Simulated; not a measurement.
# B_i (void) (−1) in a 54-atom cell of SiC (F-43m)

How does the lattice of SiC (F-43m) respond to B_i (void) at charge −1, and which states lie at the filling edge? The model is a cell of 54 host atoms with 1 B put in.

Method: plane-wave PAW DFT, r2SCAN; relaxation and single points of a defect supercell at fixed charge in a uniform background.

## (1) Starting point

The cell holds 55 atoms: 27 Si, 27 C and 1 B. Its edges and angles: a = 9.242 Å, b = 9.242 Å, c = 9.242 Å, α = 60.0°, β = 60.0°, γ = 60.0°. It derives from SiC (space group F-43m). Nearest the centre at fractional (0.250, 0.250, 0.917): B55 at 0.00 Å, Si25 at 1.89 Å, Si7 at 1.89 Å, Si19 at 1.89 Å, Si29 at 1.89 Å, C20 at 2.18 Å, C8 at 2.18 Å, C2 at 2.18 Å. The cell carries charge −1.

Screening for the image-charge correction: ε∞ = 7.06, ε0 = 10.43, computed on the host (DFPT, PBEsol, on the r2SCAN cell), and a cell off the functional's own equilibrium shifts the ionic part.

The cell's shortest repeat is 9.2 Å.

The run is spin-polarised, with the moment locked to 2 μB.

## (2) Relaxation, r2SCAN

Each atom starts 0.05 Å or so off its site in a random direction: a symmetric start keeps its symmetry, and would miss off-centre moves and Jahn–Teller distortions. Forces are taken on a 2×2×2 shifted mesh. The cell holds 1 electron more than the neutral one, with a uniform background that keeps it neutral on the whole. The moment is locked at 2 μB to get this spin state; other moments, where tried, are runs of their own.

qm1_M2.relax/input.yaml

```yaml
crystal:
  lattice:
    - [0.0, 6.53488873, 6.53488873]
    - [6.53488873, 0.0, 6.53488873]
    - [6.53488873, 6.53488873, 0.0]
  atoms:
    - { symbol: Si, position: [0.0, 0.0, 0.0] }
    - { symbol: C, position: [0.08333333, 0.08333333, 0.08333333] }
    - { symbol: Si, position: [0.0, 0.0, 0.33333333] }
    - { symbol: C, position: [0.08333333, 0.08333333, 0.41666667] }
    - { symbol: Si, position: [0.0, 0.0, 0.66666667] }
    - { symbol: C, position: [0.08333333, 0.08333333, 0.75] }
    - { symbol: Si, position: [0.0, 0.33333333, 0.0] }
    - { symbol: C, position: [0.08333333, 0.41666667, 0.08333333] }
    - { symbol: Si, position: [0.0, 0.33333333, 0.33333333] }
    - { symbol: C, position: [0.08333333, 0.41666667, 0.41666667] }
    - { symbol: Si, position: [0.0, 0.33333333, 0.66666667] }
    - { symbol: C, position: [0.08333333, 0.41666667, 0.75] }
    - { symbol: Si, position: [0.0, 0.66666667, 0.0] }
    - { symbol: C, position: [0.08333333, 0.75, 0.08333333] }
    - { symbol: Si, position: [0.0, 0.66666667, 0.33333333] }
    - { symbol: C, position: [0.08333333, 0.75, 0.41666667] }
    - { symbol: Si, position: [0.0, 0.66666667, 0.66666667] }
    - { symbol: C, position: [0.08333333, 0.75, 0.75] }
    - { symbol: Si, position: [0.33333333, 0.0, 0.0] }
    - { symbol: C, position: [0.41666667, 0.08333333, 0.08333333] }
    - { symbol: Si, position: [0.33333333, 0.0, 0.33333333] }
    - { symbol: C, position: [0.41666667, 0.08333333, 0.41666667] }
    - { symbol: Si, position: [0.33333333, 0.0, 0.66666667] }
    - { symbol: C, position: [0.41666667, 0.08333333, 0.75] }
    - { symbol: Si, position: [0.33333333, 0.33333333, 0.0] }
    - { symbol: C, position: [0.41666667, 0.41666667, 0.08333333] }
    - { symbol: Si, position: [0.33333333, 0.33333333, 0.33333333] }
    - { symbol: C, position: [0.41666667, 0.41666667, 0.41666667] }
    - { symbol: Si, position: [0.33333333, 0.33333333, 0.66666667] }
    - { symbol: C, position: [0.41666667, 0.41666667, 0.75] }
    - { symbol: Si, position: [0.33333333, 0.66666667, 0.0] }
    - { symbol: C, position: [0.41666667, 0.75, 0.08333333] }
    - { symbol: Si, position: [0.33333333, 0.66666667, 0.33333333] }
    - { symbol: C, position: [0.41666667, 0.75, 0.41666667] }
    - { symbol: Si, position: [0.33333333, 0.66666667, 0.66666667] }
    - { symbol: C, position: [0.41666667, 0.75, 0.75] }
    - { symbol: Si, position: [0.66666667, 0.0, 0.0] }
    - { symbol: C, position: [0.75, 0.08333333, 0.08333333] }
    - { symbol: Si, position: [0.66666667, 0.0, 0.33333333] }
    - { symbol: C, position: [0.75, 0.08333333, 0.41666667] }
    - { symbol: Si, position: [0.66666667, 0.0, 0.66666667] }
    - { symbol: C, position: [0.75, 0.08333333, 0.75] }
    - { symbol: Si, position: [0.66666667, 0.33333333, 0.0] }
    - { symbol: C, position: [0.75, 0.41666667, 0.08333333] }
    - { symbol: Si, position: [0.66666667, 0.33333333, 0.33333333] }
    - { symbol: C, position: [0.75, 0.41666667, 0.41666667] }
    - { symbol: Si, position: [0.66666667, 0.33333333, 0.66666667] }
    - { symbol: C, position: [0.75, 0.41666667, 0.75] }
    - { symbol: Si, position: [0.66666667, 0.66666667, 0.0] }
    - { symbol: C, position: [0.75, 0.75, 0.08333333] }
    - { symbol: Si, position: [0.66666667, 0.66666667, 0.33333333] }
    - { symbol: C, position: [0.75, 0.75, 0.41666667] }
    - { symbol: Si, position: [0.66666667, 0.66666667, 0.66666667] }
    - { symbol: C, position: [0.75, 0.75, 0.75] }
    - { symbol: B, position: [0.25, 0.25, 0.916667] }
  host:
    repeats: [3, 3, 3]
    atoms:
      - { symbol: Si, position: [0.0, 0.0, 0.0] }
      - { symbol: C, position: [0.25, 0.25, 0.25] }
total_charge: -1
basis:
  ecutwfc: 500
  xc_grid: 2
hamiltonian:
  xc: r2scan
  pseudopotentials: { kind: paw, paw: { folder: soft_1 } }
kpoints:
  mp_grid: { grid: [2, 2, 2], shift: [0.5, 0.5, 0.5] }
magnetization:
  spin_polarized: true
  initial_magnetization: 2
  spin_locking: { lock_magnetization: hard }
scf:
  occupations: { method: fixed }
  max_iter: 60
output:
  forces: true
  charged_corrections:
    epsilon: 7.06
    static_epsilon: 10.43
    defect_position: [0.25, 0.25, 0.916667]
relax:
  f_tol: 0.02
  max_steps: 80
  random_displacement: { amplitude: 0.05, seed: 3426 }
checkpoint:
  write: "../qm1_M2.relax.run"
  compress: false
  write_wavefunctions: true
  write_every: 100000
```

Started as:

```sh
$ dft run input.yaml --threads 4 --pin off --max-ram 7536MiB --backend cpu --events-out ev --progress --plain --runs-dir out
```

Numbers of over 12 decimals in the logs are rounded to 6 here.

The log of the run:

```text
[... repeated set-up lines and file paths are left out, and long positions are rounded to six places ...]
Warning: This run holds its total moment fixed (magnetization.spin_locking.lock_magnetization: hard) and mixes its density by anderson or broyden (scf.mixing.algorithm, typed or taken by auto). [...]
Engine: dft, aarch64-unknown-linux-gnu
Pseudopotentials: kind: paw
Pseudopotential: Si, paw, valence charge 4, recommended cutoff 500 eV (meta_gga), soft_1/Si.paw
Pseudopotential: C, paw, valence charge 4, recommended cutoff 500 eV (meta_gga), soft_1/C.paw
Pseudopotential: B, paw, valence charge 3, recommended cutoff 500 eV (meta_gga), soft_1/B.paw
Functional definition: r2SCAN
  parameter k0 = 0.174
  parameter k1 = 0.065
  parameter a1 = 4.9479
  exchange = r2scan_x(k0 = k0, k1 = k1, a1 = a1)
  correlation = r2scan_c
Crystal: 55 atoms, lattice volume = 558.142 Å³
Basis set: ecut = 500 eV, 14163 PW (Γ), exchange–correlation on 144×144×144 points (8 copies of the dense FFT grid, shifted against one another)
Bands: 166, of which v1, the nominal top of the filled ones, is band 110 counted from 1 (109 counted from 0)
Symmetry: 1 space group operations
k-points: 4 of 8 (time reversal used)
Non-local potential: Si, projectors of the file, l = 0: 2, l = 1: 2, l = 2: 1
Non-local potential: C, projectors of the file, l = 0: 2, l = 1: 2, l = 2: 1
Non-local potential: B, projectors of the file, l = 0: 2, l = 1: 2, l = 2: 1
PAW form: soft (Blöchl's): semilocal exchange-correlation on the pseudo side does not see the compensation charge
PAW frozen core: Si, regenerated for the run's functional (the file was generated under x = pbe(κ = 0.804, μ = 0.219515), c = pbe(β = 0.066725))
PAW frozen core: C, regenerated for the run's functional (the file was generated under x = pbe(κ = 0.804, μ = 0.219515), c = pbe(β = 0.066725))
PAW frozen core: B, regenerated for the run's functional (the file was generated under x = pbe(κ = 0.804, μ = 0.219515), c = pbe(β = 0.066725))
PAW one-centre angular grid: Si, 302 points (default); XC on 160 Gauss nodes
PAW one-centre angular grid: C, 302 points (default); XC on 219 of its mesh's 2255 points in the sphere
PAW one-centre angular grid: B, 302 points (default); XC on 223 of its mesh's 2233 points in the sphere
Initial density: superposition of atomic densities (chi_scale 0.1, normalization cell)
Starting moments: Σ|m| = 2 μB on 55 of 55 sites
Initial wavefunctions: pseudopotential atomic-orbital guess
Functional: x = r2scan, c = r2scan; τ floored in thin density (d = 2e-4 eV/Å³)
SCF iter   1: F=—  HF=-24233.276212 eV  |F-HF|=—  |Δ(HF+E_count)|=         —  Δρ=7.13e-2 (↑7.13e-2 ↓7.05e-2)  dr2=1.40e2  dr2_τ=3.75e0  dr2_m=2.31e-1  M=2.000 μB ∫|m|=2.000 μB  β_m=1.20  ethr=3.10e-3  ⟨swp⟩=5.0  Hψ=4648  notcnv=0  defer=420
preconditioner: auto → Resta (q_TF=auto, 2.336 Å⁻¹)  ε∞=3.9  [insulator: Δε(μ)=0.062 eV  Ē_g=13.621 eV  n_scr=112 (ndim 8)  ℏωp=23.3 eV  f_vac=0.000  ε∞_Penn≈3.9]
spin=Collinear: Resta preconditioning applied to the charge; magnetization (m = ρ↑ − ρ↓) channel mixes plain (no charge-response kernel on spin).
SCF iter   2: F=—  HF=-24206.896361 eV  |F-HF|=—  |Δ(HF+E_count)|=    2.64e1  Δρ=4.14e-2 (↑4.12e-2 ↓4.14e-2)  dr2=4.57e1  dr2_τ=1.83e-1  dr2_m=1.06e-2  M=2.000 μB ∫|m|=2.076 μB  β_m=1.20  ethr=3.10e-3  ⟨swp⟩=3.0  Hψ=2360  notcnv=0  defer=423  κ⁻¹=1.0e0(r=1)
SCF iter   3: F=—  HF=-24198.478966 eV  |F-HF|=—  |Δ(HF+E_count)|=    8.42e0  Δρ=1.58e-2 (↑1.57e-2 ↓1.58e-2)  dr2=3.91e0  dr2_τ=1.79e-2  dr2_m=1.82e-2  M=2.000 μB ∫|m|=2.127 μB  β_m=1.20  ethr=3.10e-3  ⟨swp⟩=3.1  Hψ=2114  notcnv=0  defer=426  κ⁻¹=6.3e-2(r=2)
SCF iter   4: F=—  HF=-24198.896690 eV  |F-HF|=—  |Δ(HF+E_count)|=   4.18e-1  Δρ=1.03e-2 (↑1.03e-2 ↓1.03e-2)  dr2=1.35e0  dr2_τ=7.12e-3  dr2_m=1.82e-3  M=2.000 μB ∫|m|=2.069 μB  β_m=1.20  ethr=1.78e-3  ⟨swp⟩=2.8  Hψ=1937  notcnv=0  defer=430  κ⁻¹=4.9e-3(r=3)
SCF iter   5: F=—  HF=-24199.096977 eV  |F-HF|=—  |Δ(HF+E_count)|=   2.00e-1  Δρ=2.54e-3 (↑2.54e-3 ↓2.43e-3)  dr2=9.79e-2  dr2_τ=6.91e-4  dr2_m=3.54e-3  M=2.000 μB ∫|m|=2.049 μB  β_m=1.20  ethr=6.13e-4  ⟨swp⟩=3.0  Hψ=1950  notcnv=0  defer=429  κ⁻¹=4.4e-4(r=4)
SCF iter   6: F=—  HF=-24199.122608 eV  |F-HF|=—  |Δ(HF+E_count)|=   2.56e-2  Δρ=8.14e-4 (↑7.62e-4 ↓8.14e-4)  dr2=1.33e-2  dr2_τ=6.68e-5  dr2_m=3.73e-4  M=2.000 μB ∫|m|=2.054 μB  β_m=1.20  ethr=4.45e-5  ⟨swp⟩=3.1  Hψ=1847  notcnv=0  defer=432  κ⁻¹=1.7e-4(r=5)
SCF iter   7: F=—  HF=-24199.124678 eV  |F-HF|=—  |Δ(HF+E_count)|=   2.07e-3  Δρ=4.69e-4 (↑4.69e-4 ↓4.63e-4)  dr2=2.57e-3  dr2_τ=3.00e-5  dr2_m=1.24e-4  M=2.000 μB ∫|m|=2.055 μB  β_m=1.20  ethr=6.05e-6  ⟨swp⟩=3.0  Hψ=1846  notcnv=0  defer=432  κ⁻¹=2.8e-5(r=6)
SCF iter   8: F=—  HF=-24199.125449 eV  |F-HF|=—  |Δ(HF+E_count)|=   7.71e-4  Δρ=2.82e-4 (↑2.78e-4 ↓2.82e-4)  dr2=9.09e-4  dr2_τ=8.03e-6  dr2_m=9.50e-6  M=2.000 μB ∫|m|=2.053 μB  β_m=1.20  ethr=1.17e-6  ⟨swp⟩=2.6  Hψ=2230  notcnv=0  defer=432  κ⁻¹=4.8e-6(r=7)
SCF iter   9: F=—  HF=-24199.125828 eV  |F-HF|=—  |Δ(HF+E_count)|=   3.79e-4  Δρ=1.30e-4 (↑1.30e-4 ↓1.17e-4)  dr2=2.10e-4  dr2_τ=1.38e-6  dr2_m=4.64e-6  M=2.000 μB ∫|m|=2.053 μB  β_m=1.20  ethr=4.13e-7  ⟨swp⟩=2.0  Hψ=1829  notcnv=0  defer=432  κ⁻¹=1.1e-6(r=8)
SCF iter  10: F=—  HF=-24199.125904 eV  |F-HF|=—  |Δ(HF+E_count)|=   7.61e-5  Δρ=5.86e-5 (↑5.12e-5 ↓5.86e-5)  dr2=4.39e-5  dr2_τ=2.18e-7  dr2_m=1.27e-6  M=2.000 μB ∫|m|=2.053 μB  β_m=1.20  ethr=9.55e-8  ⟨swp⟩=2.6  Hψ=1901  notcnv=0  defer=432  κ⁻¹=5.9e-7(r=8)
SCF iter  11: F=—  HF=-24199.125918 eV  |F-HF|=—  |Δ(HF+E_count)|=   1.38e-5  Δρ=2.46e-5 (↑1.67e-5 ↓2.46e-5)  dr2=5.47e-6  dr2_τ=3.66e-8  dr2_m=6.20e-7  M=2.000 μB ∫|m|=2.053 μB  β_m=1.20  ethr=4.55e-9  ⟨swp⟩=5.0  Hψ=3877  notcnv=0  κ⁻¹=2.3e-6(r=8)
SCF iter  12: F=—  HF=-24199.125923 eV  |F-HF|=—  |Δ(HF+E_count)|=   4.77e-6  Δρ=1.20e-5 (↑1.20e-5 ↓1.12e-5)  dr2=2.08e-6  dr2_τ=1.49e-8  dr2_m=2.66e-7  M=2.000 μB ∫|m|=2.053 μB  β_m=1.20  ethr=2.49e-9  ⟨swp⟩=4.2  Hψ=3786  notcnv=0  κ⁻¹=1.1e-6(r=8)
SCF iter  13: F=—  HF=-24199.125924 eV  |F-HF|=—  |Δ(HF+E_count)|=   1.68e-6  Δρ=7.37e-6 (↑7.37e-6 ↓4.54e-6)  dr2=6.00e-7  dr2_τ=2.96e-9  dr2_m=4.98e-8  M=2.000 μB ∫|m|=2.053 μB  β_m=1.20  ethr=9.46e-10  ⟨swp⟩=4.0  Hψ=3784  notcnv=0  κ⁻¹=4.3e-6(r=8)
SCF iter  14: F=-24199.125924 eV  HF=-24199.125925 eV  |F-HF|=5.96e-8  |Δ(HF+E_count)|=   1.84e-7  Δρ=4.22e-6 (↑4.22e-6 ↓3.33e-6)  dr2=2.39e-7  dr2_τ=9.11e-10  dr2_m=6.58e-9  M=2.000 μB ∫|m|=2.053 μB  ethr=2.73e-10  ⟨swp⟩=3.5  Hψ=3016  notcnv=0
SCF 1 converged in 14 iterations: F = -24199.125924 eV  dr2 = 2.39e-7
[...]
relax step  20: F+E_penalty+E_count = -24203.52998767 eV  Δ(F+E_penalty+E_count) = -6.718e-4 eV  max|allowed force component| = 2.185e-2 eV/Å  Δτ_max = 0.0060 Å  (6 SCF iters, dr2 threshold 1.46e-6 eV, accepted)
SCF iter   1: F=—  HF=-24203.530301 eV  |F-HF|=—  |Δ(HF+E_count)|=         —  Δρ=7.87e-5 (↑7.87e-5 ↓6.88e-5)  dr2=1.36e-4  dr2_τ=2.28e-5  dr2_m=3.59e-6  M=2.000 μB ∫|m|=2.125 μB  β_m=1.20  ethr=8.62e-7  ⟨swp⟩=5.0  Hψ=2653  notcnv=0  defer=432
SCF iter   2: F=—  HF=-24203.530312 eV  |F-HF|=—  |Δ(HF+E_count)|=   1.14e-5  Δρ=5.17e-5 (↑5.17e-5 ↓4.96e-5)  dr2=6.66e-5  dr2_τ=9.16e-8  dr2_m=1.55e-7  M=2.000 μB ∫|m|=2.125 μB  β_m=1.20  ethr=6.16e-8  ⟨swp⟩=2.0  Hψ=2006  notcnv=0  defer=432  κ⁻¹=1.0e0(r=1)
SCF iter   3: F=—  HF=-24203.530074 eV  |F-HF|=—  |Δ(HF+E_count)|=   2.38e-4  Δρ=2.53e-5 (↑2.42e-5 ↓2.53e-5)  dr2=1.35e-5  dr2_τ=2.99e-8  dr2_m=5.54e-8  M=2.000 μB ∫|m|=2.125 μB  β_m=1.20  ethr=3.03e-8  ⟨swp⟩=2.5  Hψ=1637  notcnv=0  defer=397  κ⁻¹=2.3e-1(r=2)
SCF iter   4: F=—  HF=-24203.530072 eV  |F-HF|=—  |Δ(HF+E_count)|=   1.43e-6  Δρ=9.31e-6 (↑8.65e-6 ↓9.31e-6)  dr2=1.57e-6  dr2_τ=6.14e-9  dr2_m=2.44e-8  M=2.000 μB ∫|m|=2.125 μB  β_m=1.20  ethr=6.14e-9  ⟨swp⟩=2.0  Hψ=1638  notcnv=0  defer=397  κ⁻¹=9.4e-3(r=3)
SCF iter   5: F=—  HF=-24203.530073 eV  |F-HF|=—  |Δ(HF+E_count)|=   1.86e-7  Δρ=4.08e-6 (↑4.08e-6 ↓3.96e-6)  dr2=2.53e-7  dr2_τ=1.74e-9  dr2_m=8.06e-9  M=2.000 μB ∫|m|=2.125 μB  β_m=1.20  ethr=7.14e-10  ⟨swp⟩=2.1  Hψ=1813  notcnv=0  defer=397  κ⁻¹=2.6e-3(r=4)
SCF iter   6: F=—  HF=-24203.530073 eV  |F-HF|=—  |Δ(HF+E_count)|=   7.81e-8  Δρ=2.09e-6 (↑2.04e-6 ↓2.09e-6)  dr2=6.62e-8  dr2_τ=3.85e-10  dr2_m=1.93e-9  M=2.000 μB ∫|m|=2.125 μB  β_m=1.20  ethr=4.55e-11  ⟨swp⟩=4.0  Hψ=3780  notcnv=0  κ⁻¹=6.5e-4(r=5)
SCF iter   7: F=-24203.530073 eV  HF=-24203.530073 eV  |F-HF|=4.21e-9  |Δ(HF+E_count)|=   2.41e-8  Δρ=8.29e-7 (↑8.14e-7 ↓8.29e-7)  dr2=9.94e-9  dr2_τ=7.28e-11  dr2_m=3.99e-10  M=2.000 μB ∫|m|=2.125 μB  ethr=3.01e-11  ⟨swp⟩=4.0  Hψ=3465  notcnv=0
SCF 21 converged in 7 iterations: F = -24203.530073 eV  dr2 = 9.94e-9
relax step  21: F+E_penalty+E_count = -24203.53007272 eV  Δ(F+E_penalty+E_count) = -8.505e-5 eV  max|allowed force component| = 1.165e-2 eV/Å  Δτ_max = 0.0026 Å  (7 SCF iters, accepted)
NSCF: frozen V_eff on 4 k-points
the band table was solved once a step of the walk had ended and its energy, with any forces and stress, was formed, with the checks that follow a solve (7817 applications of the Hamiltonian). They found nothing against the state; [...]
iter 1 solved again at ethr=4.51e-12 eV; its pass at ethr=3.10e-3 eV (dr2=9.92e-9 eV) is discarded
SCF iter   1: F=—  HF=-24203.530073 eV  |F-HF|=—  |Δ(HF+E_count)|=         —  Δρ=8.29e-7 (↑8.14e-7 ↓8.29e-7)  dr2=9.94e-9  dr2_τ=7.29e-11  dr2_m=4.01e-10  M=2.000 μB ∫|m|=2.125 μB  β_m=1.20  ethr=4.51e-12  ⟨swp⟩=1.0  Hψ=3688  notcnv=0
SCF iter   2: F=-24203.530073 eV  HF=-24203.530073 eV  |F-HF|=2.51e-9  |Δ(HF+E_count)|=   3.35e-9  Δρ=5.82e-7 (↑5.82e-7 ↓5.79e-7)  dr2=5.32e-9  dr2_τ=2.79e-11  dr2_m=2.41e-11  M=2.000 μB ∫|m|=2.125 μB  ethr=4.51e-12  ⟨swp⟩=3.0  Hψ=2696  notcnv=0
SCF 22 converged in 2 iterations: F = -24203.530073 eV  dr2 = 5.32e-9
NSCF: frozen V_eff on 4 k-points
the band table was solved once a step of the walk had ended and its energy, with any forces and stress, was formed, with the checks that follow a solve (4938 applications of the Hamiltonian). They found nothing against the state; [...]
SCF converged after 2 iterations
Stability not checked: this state was not tested for a lower state beside it, because the mixer in use, unlike msr1, does not test its closes by its own steps (another_mixer; see scf.mixing.algorithm and scf.lower_state_search)
Magnetization: 2.0000 μB (111.0000 up, 109.0000 down)
Absolute magnetization: 2.1282 μB (∫|ρ↑−ρ↓|, with the PAW one-centre terms)
Spin contamination: 0.0175 ħ² per cell (⟨S²⟩ above its minimum at these occupations)
Per-site moments (μB) at R_I (Å): [(0.013904, 0.765466), (0.048471, 0.671101), (0.00899207, 0.775180), [... 52 left out ...]
Free energy (F): -24203.530073 eV
Harris-Foulkes:  -24203.530073 eV  (|F-HF|=2.51e-9)
Internal energy: -24203.530073 eV  (E = F + TS)
E sigma→0 (E₀):  -24203.530073 eV
Fermi energy:    11.691539 (↑ 11.691539, ↓ 10.979465) eV
--- Per-component energies (eV) ---
  E_band       = 730.666891
  E_kinetic    = 3700.173611
  E_local      = -2582.860134  (includes V_loc(G=0)·N_el)
  E_nonlocal   = 1202.367284
  E_hartree    = 882.333208
  E_xc         = -2787.660119
  E_vxc        = -3247.492306  (∫ρ·V_xc dr)
  E_paw        = -16819.540670  (= ΣΔE_a)
  E_vpaw       = -257.925747  (= ΣTr[D̂ρ^β])
  E_aug_tail   = 0.000396  (compensation charges beyond the density's cutoff)
  E_vtau       = 151.737325  (kinetic-family band-sum trace: ∫τ·v_τ [+ j·A + Jᵃ·Aᵃ] dr)
  E_ewald      = -7795.592619
  E_core_change = -2.751031  (= ΣΔE_core)
  E_smearing   = -0.000000  (= −TS)
  E_closure    = -0.000000  (closes the sum)
  E_deformation_potential = -18.321688  (in the stress; not in F)
  Σ components = -24203.530073   (vs F -24203.530073, Δ=0.00e0)
--- Forces (eV/Å), atoms counted from 1 ---
  atom   1  Si    -0.00139551     0.00394403    -0.00731092
  atom   2  C     -0.00774052    -0.00281291    -0.00142834
  [... 4 atoms left out ...]
  atom   7  Si    -0.00118886     0.00925226    -0.00093984
  atom   8  C      0.00258052    -0.00199846     0.00079563
  [... 10 atoms left out ...]
  atom  19  Si     0.00301319     0.00129274     0.00215688
  atom  20  C     -0.00252373     0.00155222    -0.00245622
  [... 3 atoms left out ...]
  atom  24  C     -0.00258862    -0.00101727    -0.00301953
  atom  25  Si    -0.00053038    -0.00073168     0.00294945
  [... 3 atoms left out ...]
  atom  29  Si     0.00592889     0.00062704     0.00415405
  atom  30  C     -0.00212592    -0.00034017     0.00091559
  [... 24 atoms left out ...]
  atom  55  B      0.00686625     0.00816171    -0.00037606
  max |Σ_I F_I| component: 2.81e-3 eV/Å
--- Charged-cell corrections in eV (Makov–Payne, q = -1.000 e, ε = 10.430) ---
  F (periodic)     = -24203.530073  (uncorrected; the corrections below are reported, never added to it)
  E_corr1          = +0.242156  (monopole, q²α_M/2εL)
  F Makov-Payne    = -24203.287917  (F + E_corr1; no measured alignment; for a localised charge, not one spread in a band: unchecked)
  no potential alignment in this run, which stands beside a crystal: run the host's input off dft write-host-input, and read the two finished runs by dft place-levels (neither reads a slab, a wire or a sheet, whose cell leaves a vacuum)
--- Band table (eV; the first three rows and the last of 8) ---
  k-point 0 ↑: bands = ["-6.7930", "-5.7442", "-5.1728", "-5.0426", [... 158 left out ...] "18.4368", "18.4886", "18.5402", "18.6462"]
  k-point 1 ↑: bands = ["-6.4703", "-6.0555", "-5.6648", "-5.3343", [... 158 left out ...] "18.2508", "18.2921", "18.3418", "18.4306"]
  [... further k-points left out ...]
--- Relaxed structure (21 steps of the walk, 18 accepted, 0 SCFs on fresh bases) ---
  F+E_penalty+E_count = -24203.53007272 eV   max|allowed force component| = 1.165e-2 eV/Å
  atoms:
    - { symbol: Si, position: [0.002171, -0.003387, -0.005696] }
    - { symbol: C, position: [0.094435, 0.079571, 0.064633] }
    [... 4 atoms left out ...]
    - { symbol: Si, position: [-0.045488, 0.325406, 0.103594] }
    - { symbol: C, position: [0.085802, 0.427814, 0.096271] }
    [... 10 atoms left out ...]
    - { symbol: Si, position: [0.342581, -0.000424, -0.008524] }
    - { symbol: C, position: [0.418033, 0.082767, 0.082235] }
    [... 3 atoms left out ...]
    - { symbol: C, position: [0.428163, 0.076719, 0.742174] }
    - { symbol: Si, position: [0.331995, 0.333066, -0.000865] }
    [... 3 atoms left out ...]
    - { symbol: Si, position: [0.343064, 0.328050, 0.662035] }
    - { symbol: C, position: [0.418770, 0.414765, 0.749529] }
    [... 24 atoms left out ...]
    - { symbol: B, position: [0.121036, 0.262440, 0.905620] }
```

Wall time 20 min (4 threads of Arm Neoverse V1, shared host); peak memory 3.3 GiB.

[end of part 1 of 2]

[Logs are printed without paths, hosts, clocks, repeated set-up lines and the standing remarks that a program may print on its own settings, such as how far it seeks lower states.]

[Hosts, paths, dates, database ids (printed as entryN), source tags and the programs' standing remarks are cut or masked in the printed files.]

[A defect's name tells the site on which it was built; relaxed atoms can leave that site.]

[For some hosts the program warned that the k-mesh of the response run may be too coarse for force constants and the static dielectric constant; such warnings are not shown here.]
